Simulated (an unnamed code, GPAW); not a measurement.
# BaCd2N2 (model structure): what the settings do to the optical spectrum

Settings are changed, step by step, from a base run on BaCd2N2 (model structure). The structure is a model built here, which may or may not match a known phase. It was built so: All Mg replaced by Cd and P replaced by N in the P-3m1 structure of BaMg2P2. The cell is first relaxed with the unnamed code.

Calculated with GPAW 26.7.0; DFT, LDA, plane-wave PAW (GPAW data sets), scalar-relativistic, RPA, optical limit.

## (1) The structure

The structure is trigonal, space group P-3m1 (No. 164). The conventional cell has a = 4.009 Å, b = 4.009 Å, c = 6.990 Å, α = 90.00°, β = 90.00°, γ = 120.00°. Ba has 6 N at 3.03 Å nearest. Cd has 4 N at 2.40 to 2.42 Å nearest. Nearest to N lie 4 Cd at 2.40 to 2.42 Å and 3 Ba at 3.03 Å. All Mg replaced by Cd and P replaced by N in the P-3m1 structure of BaMg2P2. Farther neighbours and most contacts between anions are not listed.

As a file:

```
Ba Cd N
1.0
     4.00883    0.00000    0.00000
    -2.00442    3.47175    0.00000
     0.00000    0.00000    6.98952
Ba Cd N
1 2 2
Direct
  0.00000 0.00000 0.00000
  0.33333 0.66667 0.62186
  0.66667 0.33333 0.37814
  0.33333 0.66667 0.27875
  0.66667 0.33333 0.72125
```

## (2) Relaxation

Spectra hang on bond lengths, so the cell is first brought to its minimum.

This step: DFT, LDA, plane-wave PAW, default files, scalar-relativistic, relaxation (unnamed code).

Contents of input.yaml:

```yaml
crystal:
  lattice:
    - [4.00883108, 0.0, 0.0]
    - [-2.00441554, 3.47174956, 0.0]
    - [0.0, 0.0, 6.9895194]
  atoms:
    - { symbol: Ba, position: [0.0, 0.0, 0.0] }
    - { symbol: Cd, position: [0.33333333, 0.66666667, 0.62186273] }
    - { symbol: Cd, position: [0.66666667, 0.33333333, 0.37813727] }
    - { symbol: "N", position: [0.33333333, 0.66666667, 0.27875147] }
    - { symbol: "N", position: [0.66666667, 0.33333333, 0.72124853] }
kpoints:
  mp_grid: { grid: [7, 7, 3] }
scf:
  occupations: { method: fermi_dirac, width: 0.05 }
hamiltonian:
  xc: lda
output:
  forces: true
  stress: true
relax:
  f_tol: 0.02
  max_steps: 50
  cell: {}
```

Command:

```sh
$ dft run input.yaml --threads 1 --pin off --max-ram 4096MiB --backend cpu --events-out ev --progress --plain --runs-dir out
```

Numbers of over 12 decimals in the logs are rounded to 6 here.

What it wrote:

```text
Engine: dft, aarch64-unknown-linux-gnu
Pseudopotentials: kind: paw
Pseudopotential: Ba, paw, valence charge 10, recommended cutoff 420 eV (normal), Ba.paw
Pseudopotential: Cd, paw, valence charge 20, recommended cutoff 420 eV (normal), Cd.paw
Pseudopotential: N, paw, valence charge 5, recommended cutoff 420 eV (normal), N.paw
Functional definition: SPW92
  exchange = slater_x
[...]
cell:  # Å, volume = 84.0526 Å³
    - [3.802328, 0, -4.679961377215659e-17]
    - [-1.901164, 3.292912, 2.3399806886078297e-17]
    - [-8.159655560397648e-17, 0, 6.713073]
  atoms:
    - { symbol: Ba, position: [0, 0, -2.6059869721166343e-19] }
    - { symbol: Cd, position: [0.333333, 0.666667, 0.634788] }
    - { symbol: Cd, position: [0.666667, 0.333333, 0.365212] }
    - { symbol: N, position: [0.333333, 0.666667, 0.261948] }
    - { symbol: N, position: [0.666667, 0.333333, 0.738052] }
[key lines of the parts left out:]
SCF converged after 8 iterations
Free energy (F): -22763.238510 eV
Fermi energy:    12.538655 eV
P = ⅓ Tr σ = -0.0004 GPa (-0.004 kbar)
```

Elapsed: 28 s, on 1 thread of Arm Neoverse V2, shared host; peak memory 0.38 GiB.

Relaxation path:

| step | energy less that of the first step (eV) | largest force component (eV/Å) | pressure (GPa) | volume (Å³) |
| --- | --- | --- | --- | --- |
| 1 | 0.0000 | 0.4078 | -9.51 | 97.28 |
| 2 | -0.5163 | 0.3722 | -1.76 | 86.24 |
| 3 | -0.5543 | 0.1220 | 1.05 | 83.49 |
| 4 | -0.5610 | 0.0287 | 0.20 | 84.09 |
| 5 | -0.5619 | 0.0182 | 0.08 | 84.17 |
| 6 | -0.5618 | 0.0010 | 0.00 | 84.23 |
| 7* | -0.5492 | 0.0022 | -0.22 | 84.23 |
| 8 | -0.5497 | 0.0009 | 0.00 | 84.05 |
| 9* | -0.5494 | 0.0009 | 0.00 | 84.05 |

Relaxation steps marked * repeat the geometry before them on a plane-wave basis chosen anew for their cell, so energy and pressure can jump there.

Forces are held to the 12 operations that the run works with; a distortion that breaks them can't arise in this run.

| conventional cell, symmetrised | before | after | change |
| --- | --- | --- | --- |
| a (Å) | 4.009 | 3.802 | -5.2 % |
| b (Å) | 4.009 | 3.802 | -5.2 % |
| c (Å) | 6.990 | 6.713 | -4.0 % |
| volume (Å³/atom) | 19.46 | 16.81 | -13.6 % |

The atoms that moved most (Å, as changes of fractional coordinates times the final cell):

| atom | dx | dy | dz | length |
| --- | --- | --- | --- | --- |
| N5 | 0.000 | 0.000 | 0.113 | 0.113 |
| N4 | 0.000 | 0.000 | -0.113 | 0.113 |
| Cd2 | 0.000 | 0.000 | 0.087 | 0.087 |
| Cd3 | 0.000 | 0.000 | -0.087 | 0.087 |

The relaxed structure:

```cif
data_structure
_symmetry_space_group_name_H-M 'P 1'
_symmetry_Int_Tables_number 1
_cell_length_a 3.8023
_cell_length_b 3.8023
_cell_length_c 6.7131
_cell_angle_alpha 90.000
_cell_angle_beta 90.000
_cell_angle_gamma 120.000
_cell_volume 84.05
loop_
_atom_site_label
_atom_site_type_symbol
_atom_site_fract_x
_atom_site_fract_y
_atom_site_fract_z
_atom_site_occupancy
Ba1 Ba 0.00000 0.00000 0.00000 1
Cd2 Cd 0.33333 0.66667 0.63479 1
Cd3 Cd 0.66667 0.33333 0.36521 1
N4 N 0.33333 0.66667 0.26195 1
N5 N 0.66667 0.33333 0.73805 1
```

The relaxation ends with a largest force component of 9.0e-4 eV/Å and a pressure of 0.00 GPa.

## (3) Ground state

First the ground state: is it a metal or has it a gap?

This step: DFT, LDA, plane-wave PAW (GPAW data sets), scalar-relativistic, ground state (GPAW 26.7.0).

Contents of gs.py:

```python
from ase import Atoms
from ase.dft.bandgap import bandgap
from gpaw import GPAW, PW, FermiDirac

atoms = Atoms(['Ba', 'Cd', 'Cd', 'N', 'N'],
              cell=[[3.80232776, 0.00000000, 0.00000000],
                    [-1.90116388, 3.29291244, 0.00000000],
                    [0.00000000, 0.00000000, 6.71307330]],
              scaled_positions=[[0.00000000, 0.00000000, 1.00000000],
                                [0.33333333, 0.66666667, 0.63478835],
                                [0.66666667, 0.33333333, 0.36521165],
                                [0.33333333, 0.66666667, 0.26194770],
                                [0.66666667, 0.33333333, 0.73805230]],
              pbc=[True, True, True])
atoms.calc = GPAW(mode=PW(450), xc='LDA', kpts={'size': (7, 7, 4), 'gamma': True},
                  occupations=FermiDirac(0.05), maxiter=150, txt='gs.txt')
print('energy (eV)', atoms.get_potential_energy())
print('Fermi level (eV)', atoms.calc.get_fermi_level())
print('valence electrons', atoms.calc.get_number_of_electrons())
print('gap (eV)', bandgap(atoms.calc, output=None)[0])
print('direct gap (eV)', bandgap(atoms.calc, direct=True, output=None)[0])
atoms.calc.write('gs.gpw')
```

Command:

```sh
$ OMP_NUM_THREADS=1 python gs.py
```

What it wrote:

```text
__  _  _
 | _ |_)|_||  |
 |__||  | ||/\| - 26.7.0

Versions:
  Python: 3.12.14
  ASE:    3.29.0
  Numpy:  2.5.5
  Scipy:  1.18.1
  Libxc:  7.0.0

Input parameters:
  mode=PW(ecut=450.000000),
  kpts=MonkhorstPack(size=(7, 7, 4), gamma=True),
  maxiter=150,
  occupations=Occupations(name='fermi-dirac', width=0.05, fixmagmom=False),
  xc=XC(name='LDA')

Diagonalizing LCAO Hamiltonian
Converting LCAO to pw mode

       Ba
[...]
| band index |      eig [eV] | occ [0-2] |
|          0 |       -18.454 |     2.000 |
|        ... |               |           |
|         15 |         1.112 |     2.000 |
|         16 |         3.595 |     2.000 |
[...]
|         29 |        14.234 |     0.000 |
|         30 |        17.139 |     0.000 |

No gap
No difference between direct/indirect transitions

--- standard output ---
energy (eV) -21.851551
Fermi level (eV) 8.256285
valence electrons 44.0
gap (eV) 0.0
direct gap (eV) 0.0
[key lines of the parts left out:]
Converged in 10 steps
Free energy:     -21.852269
dipole moment: (-11.476495, -19.877873, -40.523889)  # |e|*Ang
```

This step gave:

| Quantity | Value |
| --- | --- |
| energy | -21.85 eV |
| Fermi energy | 8.256 eV |
| electrons | 44 |

There are states at the Fermi level within the smearing, so the occupations stay smeared and the carriers get a Drude term.

## (4) Bands for the response

At the fixed density, many empty bands are solved on the mesh of the response, since the spectrum sums over them.

This step: DFT, LDA, plane-wave PAW (GPAW data sets), scalar-relativistic, bands at fixed density (GPAW 26.7.0).

Contents of nscf.py:

```python
from ase.dft.bandgap import bandgap
from gpaw import GPAW, FermiDirac

calc = GPAW('gs.gpw').fixed_density(kpts={'size': (12, 12, 6), 'gamma': True}, nbands=57, convergence={'bands': 51},
                                    occupations=FermiDirac(0.05), txt='nscf.txt')
print('gap (eV)', bandgap(calc, output=None)[0])
print('direct gap (eV)', bandgap(calc, direct=True, output=None)[0])
print('top band over the Fermi level (eV)', min(calc.get_eigenvalues(kpt=k)[50] for k in range(len(calc.get_ibz_k_points()))) - calc.get_fermi_level())
calc.write('full.gpw', mode='all')
```

Command:

```sh
$ OMP_NUM_THREADS=1 python nscf.py
```

What it wrote:

```text
Diagonalizing LCAO Hamiltonian
Converting LCAO to pw mode
convergence criteria:
- Maximum integral of absolute [eigenst]ate change: 4e-08 eV^2 / valence electron
maximum number of iterations: 150

SCF iterations
|iter     |      energy | eigst |  dens |
|iter:   1||             | +3.12 |       |
|iter:   2||             | +1.97 |       |
|iter:   3||             | +0.98 |       |
[...]
|iter:  11||             | -6.15 |       |
|iter:  12||             | -6.97 |       |
|iter:  13||             | -7.53c|       |
SCF steps: 13
  __  _  _
 | _ |_)|_||  |
 |__||  | ||/\| - 26.7.0

Versions:
  Python: 3.12.14
  ASE:    3.29.0
  Numpy:  2.5.5
  Scipy:  1.18.1
  Libxc:  7.0.0

Input parameters:
  mode=PW(ecut=450.000000),
  convergence={'bands': 51},
  gpts=array([20, 20, 35]),
  kpts=MonkhorstPack(size=(12, 12, 6), gamma=True),
  maxiter=150,
  nbands=57,
  occupations=Occupations(name='fermi-dirac', width=0.05, fixmagmom=False),
  parallel={},
  xc=XC(name='LDA')

--- standard output ---
gap (eV) 0.0
direct gap (eV) 0.0
top band over the Fermi level (eV) 21.665647
```

## (5) Dielectric function, RPA

Transitions between filled and empty bands, summed over the zone, give the optical response, so mesh, band count and broadening shape it.

The induced potential is part of this response.

This step: DFT, LDA, plane-wave PAW (GPAW data sets), scalar-relativistic, RPA, optical limit (GPAW 26.7.0).

Contents of df.py:

```python
from gpaw.response.df import DielectricFunction

df = DielectricFunction('full.gpw', frequencies={'type': 'nonlinear', 'domega0': 0.03, 'omega2': 8},
                        ecut=50,
                        eta=0.1,
                        nbands=51,
                        rate=0.05,
                        txt='df.txt')
for direction in ['x', 'z']:
    df.get_dielectric_function(xc='RPA', direction=direction, filename=f'df_{direction}.csv')
```

Command:

```sh
$ OMP_NUM_THREADS=1 python df.py
```

What it wrote:

```text
Using integrator: PointIntegrator
NonLinearFrequencyDescriptor(from 0.000 to 51.018 eV, 468 points)
Nonperiodic BCs:  [False False False]
Using integrator: PointIntegrator
NonLinearFrequencyDescriptor(from 0.000 to 51.018 eV, 468 points)
Nonperiodic BCs:  [False False False]
Using integrator: PointIntegrator

Calculating chi0 body with:
    Ground state adapter containing:
    Number of spins: 1
    Number of kpoints: 864
    Number of irreducible kpoints: 242
    Number of completely occupied states: 18
    Number of partially occupied states: 23

[...]
Integral kind: spectral function wings

Calculating drude chi0 with:
    Number of frequency points:468
    Plasma frequency decay rate: 0.05 eV

    Ground state adapter containing:
    Number of spins: 1
    Number of kpoints: 864
    Number of irreducible kpoints: 242
    Number of completely occupied states: 18
    Number of partially occupied states: 23

Symmetries of q_c:
    Direct symmetries (Uq -> q): 4
    Indirect symmetries (TUq -> q): 0
In total 4 allowed symmetries.

242 groups of equivalent kpoints. 71.990741% reduction.

Integral kind: intraband
Plasma frequency:
[[0.24+0.j 0.  +0.j 0.  +0.j]
 [0.  +0.j 0.24-0.j 0.  +0.j]
 [0.  +0.j 0.  +0.j 0.28+0.j]]
```

The Im ε has structure finer than the step of the table below, so its rows give means over 0.5 eV, whole bins alone (the curve runs from 0.305 to 21.6 eV). Peaks (eV: height): E ∥ x 0.52: 6.42, 1.88: 5.48, 3.26: 9.32, 3.68: 9.65, 6.07: 5.98; E ∥ z 2.55: 12, 3.14: 10.4, 7.67: 7.47.

Sum at mesh points, not converged in k. The Im ε by photon energy; means over each step:

| photon energy (eV) | E ∥ x | E ∥ z |
| --- | --- | --- |
| 1.0 | 3.81 | 3.88 |
| 1.5 | 4.67 | 3.60 |
| 2.0 | 4.77 | 5.18 |
| 2.5 | 6.38 | 10.0 |
| 3.0 | 8.14 | 9.26 |
| 3.5 | 8.80 | 7.51 |
| 4.0 | 7.37 | 6.91 |
| 4.5 | 6.37 | 5.50 |
| 5.0 | 5.22 | 4.58 |
| 5.5 | 4.50 | 4.28 |
| 6.0 | 5.91 | 4.26 |
| 6.5 | 5.70 | 4.25 |
| 7.0 | 5.25 | 5.04 |
| 7.5 | 4.90 | 6.61 |
| 8.0 | 4.08 | 6.76 |
| 8.5 | 3.65 | 4.20 |
| 9.0 | 3.17 | 3.13 |
| 9.5 | 2.69 | 3.11 |
| 10.0 | 2.58 | 2.85 |
| 10.5 | 2.14 | 2.61 |
| 11.0 | 1.89 | 2.05 |
| 11.5 | 1.98 | 1.92 |
| 12.0 | 1.76 | 1.51 |
| 12.5 | 1.44 | 1.32 |
| 13.0 | 1.35 | 1.54 |
| 13.5 | 1.46 | 1.66 |
| 14.0 | 1.49 | 1.56 |
| 14.5 | 1.46 | 1.33 |
| 15.0 | 1.28 | 1.26 |
| 15.5 | 1.13 | 1.11 |
| 16.0 | 1.13 | 1.03 |
| 16.5 | 0.999 | 0.961 |
| 17.0 | 0.870 | 0.861 |
| 17.5 | 0.904 | 0.851 |
| 18.0 | 0.924 | 0.872 |
| 18.5 | 0.967 | 1.01 |
| 19.0 | 1.00 | 1.01 |
| 19.5 | 1.04 | 1.01 |
| 20.0 | 1.08 | 0.947 |
| 20.5 | 1.13 | 0.934 |
| 21.0 | 1.05 | 0.905 |

## (6) A changed input

In this try the input is made faulty on purpose, to show what that does.

Changes to df.py since step 5:

```diff
@@ -8,3 +8,3 @@
                         txt='df.txt')
-for direction in ['x', 'z']:
+for direction in ['w']:
     df.get_dielectric_function(xc='RPA', direction=direction, filename=f'df_{direction}.csv')
```

Command:

```sh
$ OMP_NUM_THREADS=1 python df.py
```

What it wrote:

```text
Using integrator: PointIntegrator
NonLinearFrequencyDescriptor(from 0.000 to 51.018 eV, 468 points)
Nonperiodic BCs:  [False False False]
Using integrator: PointIntegrator
NonLinearFrequencyDescriptor(from 0.000 to 51.018 eV, 468 points)
Nonperiodic BCs:  [False False False]
Using integrator: PointIntegrator

Calculating chi0 body with:
    Ground state adapter containing:
    Number of spins: 1
    Number of kpoints: 864
    Number of irreducible kpoints: 242
    Number of completely occupied states: 18
    Number of partially occupied states: 23

    Linear response parametrization:
    q_c: [0.0, 0.0, 0.0]
    Number of frequency points: 468
    Planewave cutoff: 50.0
    Number of bands: 51
    Number of planewaves: 67
    Broadening (eta): 0.1

Integrating chi0 body.

Symmetries of q_c:
    Direct symmetries (Uq -> q): 4
    Indirect symmetries (TUq -> q): 0
In total 4 allowed symmetries.

242 groups of equivalent kpoints. 71.990741% reduction.

Integral kind: spectral function

Calculating chi0 optical extensions with:
    Ground state adapter containing:
    Number of spins: 1
    Number of kpoints: 864
    Number of irreducible kpoints: 242
    Number of completely occupied states: 18
    Number of partially occupied states: 23

    Linear response parametrization:
    Number of frequency points: 468
    Planewave cutoff: 50.0
    Number of bands: 51
    Number of planewaves: 67
    Broadening (eta): 0.1
Integrating chi0 head and wings.

Symmetries of q_c:
    Direct symmetries (Uq -> q): 4
    Indirect symmetries (TUq -> q): 0
In total 4 allowed symmetries.

242 groups of equivalent kpoints. 71.990741% reduction.

Integral kind: spectral function wings

Calculating drude chi0 with:
    Number of frequency points:468
    Plasma frequency decay rate: 0.05 eV

    Ground state adapter containing:
    Number of spins: 1
    Number of kpoints: 864
    Number of irreducible kpoints: 242
    Number of completely occupied states: 18
    Number of partially occupied states: 23

Symmetries of q_c:
    Direct symmetries (Uq -> q): 4
    Indirect symmetries (TUq -> q): 0
In total 4 allowed symmetries.

242 groups of equivalent kpoints. 71.990741% reduction.

Integral kind: intraband
Plasma frequency:
[[0.24+0.j 0.  +0.j 0.  +0.j]
 [0.  +0.j 0.24-0.j 0.  +0.j]
 [0.  +0.j 0.  +0.j 0.28+0.j]]

--- standard output ---
[traceback left out]
KeyError: 'w'
```

The run ended with an error.

The fault put into the input: a direction that is no axis.

The base run's input doesn't have this fault.

## (7) ALDA kernel

ALDA on top of RPA lets exchange and correlation respond too.

This step: DFT, LDA, plane-wave PAW (GPAW data sets), scalar-relativistic, linear-response TDDFT with the ALDA kernel, optical limit (GPAW 26.7.0).

Changes to df.py since step 6:

```diff
@@ -8,3 +8,3 @@
                         txt='df.txt')
-for direction in ['w']:
-    df.get_dielectric_function(xc='RPA', direction=direction, filename=f'df_{direction}.csv')
+for direction in ['x']:
+    df.get_dielectric_function(xc='ALDA', direction=direction, filename=f'df_{direction}.csv')
```

Command:

```sh
$ OMP_NUM_THREADS=1 python df.py
```

What it wrote:

```text
Using integrator: PointIntegrator
NonLinearFrequencyDescriptor(from 0.000 to 51.018 eV, 468 points)
Nonperiodic BCs:  [False False False]
Using integrator: PointIntegrator
NonLinearFrequencyDescriptor(from 0.000 to 51.018 eV, 468 points)
Nonperiodic BCs:  [False False False]
Using integrator: PointIntegrator

Calculating chi0 body with:
    Ground state adapter containing:
    Number of spins: 1
    Number of kpoints: 864
    Number of irreducible kpoints: 242
    Number of completely occupied states: 18
    Number of partially occupied states: 23

[...]
Integral kind: spectral function wings

Calculating drude chi0 with:
    Number of frequency points:468
    Plasma frequency decay rate: 0.05 eV

    Ground state adapter containing:
    Number of spins: 1
    Number of kpoints: 864
    Number of irreducible kpoints: 242
    Number of completely occupied states: 18
    Number of partially occupied states: 23

Symmetries of q_c:
    Direct symmetries (Uq -> q): 4
    Indirect symmetries (TUq -> q): 0
In total 4 allowed symmetries.

242 groups of equivalent kpoints. 71.990741% reduction.

Integral kind: intraband
Plasma frequency:
[[0.24+0.j 0.  +0.j 0.  +0.j]
 [0.  +0.j 0.24-0.j 0.  +0.j]
 [0.  +0.j 0.  +0.j 0.28+0.j]]
```

The Im ε has structure finer than the step of the table below, so its rows give means over 1 eV, whole bins alone (the curve runs from 0.305 to 21.6 eV). Peaks (eV: height): base run 0.5: 6.42, 1.9: 5.48, 3.3: 9.32, 3.7: 9.65, 6.1: 5.98; ALDA kernel 0.5: 6.49, 1.9: 5.69, 3.3: 9.74, 3.7: 9.96, 5.9: 6.15.

The runs together. Table of Im ε by photon energy; means over each step:

| photon energy (eV) | base run | ALDA kernel |
| --- | --- | --- |
| 1 | 4.59 | 4.68 |
| 2 | 4.98 | 5.19 |
| 3 | 7.92 | 8.31 |
| 4 | 7.63 | 7.75 |
| 5 | 5.21 | 5.26 |
| 6 | 5.58 | 5.71 |
| 7 | 5.29 | 5.33 |
| 8 | 4.16 | 4.23 |
| 9 | 3.17 | 3.24 |
| 10 | 2.49 | 2.55 |
| 11 | 1.92 | 1.95 |
| 12 | 1.77 | 1.79 |
| 13 | 1.38 | 1.43 |
| 14 | 1.49 | 1.60 |
| 15 | 1.29 | 1.36 |
| 16 | 1.10 | 1.16 |
| 17 | 0.904 | 0.951 |
| 18 | 0.930 | 0.997 |
| 19 | 0.994 | 1.06 |
| 20 | 1.09 | 1.16 |
| 21 | 1.06 | 1.09 |

(Continued in part 2 of 2.)

[Machine, clock and banner lines and Python warnings are left out of the logs.]

[Logs are printed without paths, hosts, clocks, repeated set-up lines and the standing remarks that a program may print on its own settings, such as how far it seeks lower states.]

[Hosts, paths, dates, database ids (printed as entryN), source tags and the programs' standing remarks are cut or masked in the printed files.]
